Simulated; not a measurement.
Entries from a set of simulations; values are calculated unless marked as measured.

### Relaxing glassy 76Al2O3-24P2O5 (mol %) (137 atoms)

The cell holds 137 atoms: 38 Al, 12 P and 87 O. Its edges and angles: a = 11.638 Å, b = 11.638 Å, c = 11.638 Å, α = 90.0°, β = 90.0°, γ = 90.0°. 137 atoms (38 Al, 12 P, 87 O) placed at random at 2.77 g/cm^3, melted at 4000 K for 10 ps at fixed volume with the Morse and Coulomb pair potential with partial charges (Pedone, Malavasi, Menziani, Cormack and Segre, J. Phys. Chem. B 110, 11780 (2006)). Quenched from 4000 K to 300 K at 50 K/ps and fixed volume, held 10 ps at zero pressure.; then relaxed.

```
method                                           : Kohn-Sham DFT, PBEsol, PAW (set soft_2), plane waves
program                                          : unnamed code
settings of one run                              : cutoff 420 eV, 1×1×1 k-mesh, Fermi-Dirac occupations, smearing width 0.025 eV, threads 4, repeats 1×1×1
cost                                             : 3 runs, 2.2 min in all on 4 threads of Intel Xeon Platinum 8488C (Sapphire Rapids), shared host (the runs of this entry)
notes                                            : One k-point samples the zone, so gaps and level spacings can miss the band edges. The highest filled and lowest empty levels differ by 3.87 eV (at Γ alone); a semilocal functional tends to put such gaps too low. In a disordered cell it changes from sample to sample, and tail or defect levels can set it.
energy change in the relaxation                  : -67.52 meV/atom
r.m.s. displacement                              : 0.2246 Å
largest displacement                             : 0.5235 Å
free energy per atom                             : -567.5651 eV/atom
pressure                                         : 1.853 GPa
r.m.s. force component                           : 0.01087 eV/Å
spacing of highest filled and lowest empty level : 3.871 eV
wall time of the 3 DFT runs                      : 2.2 min
```

Relaxation lowers the energy by 67.5 meV/atom and moves atoms by 0.22 Å r.m.s.; the r.m.s. force component goes from 1.0 to 0.011 eV/Å. By the final cutoffs 0 of 212 bonded pairs parted and 3 joined. First to last step the energy falls by 9.250 eV; the largest move, 0.52 Å, is that of O63.

[Logs are printed without paths, hosts, clocks, repeated set-up lines and the standing remarks that a program may print on its own settings, such as how far it seeks lower states.]

[Hosts, paths, dates, database ids (printed as entryN), source tags and the programs' standing remarks are cut or masked in the printed files.]
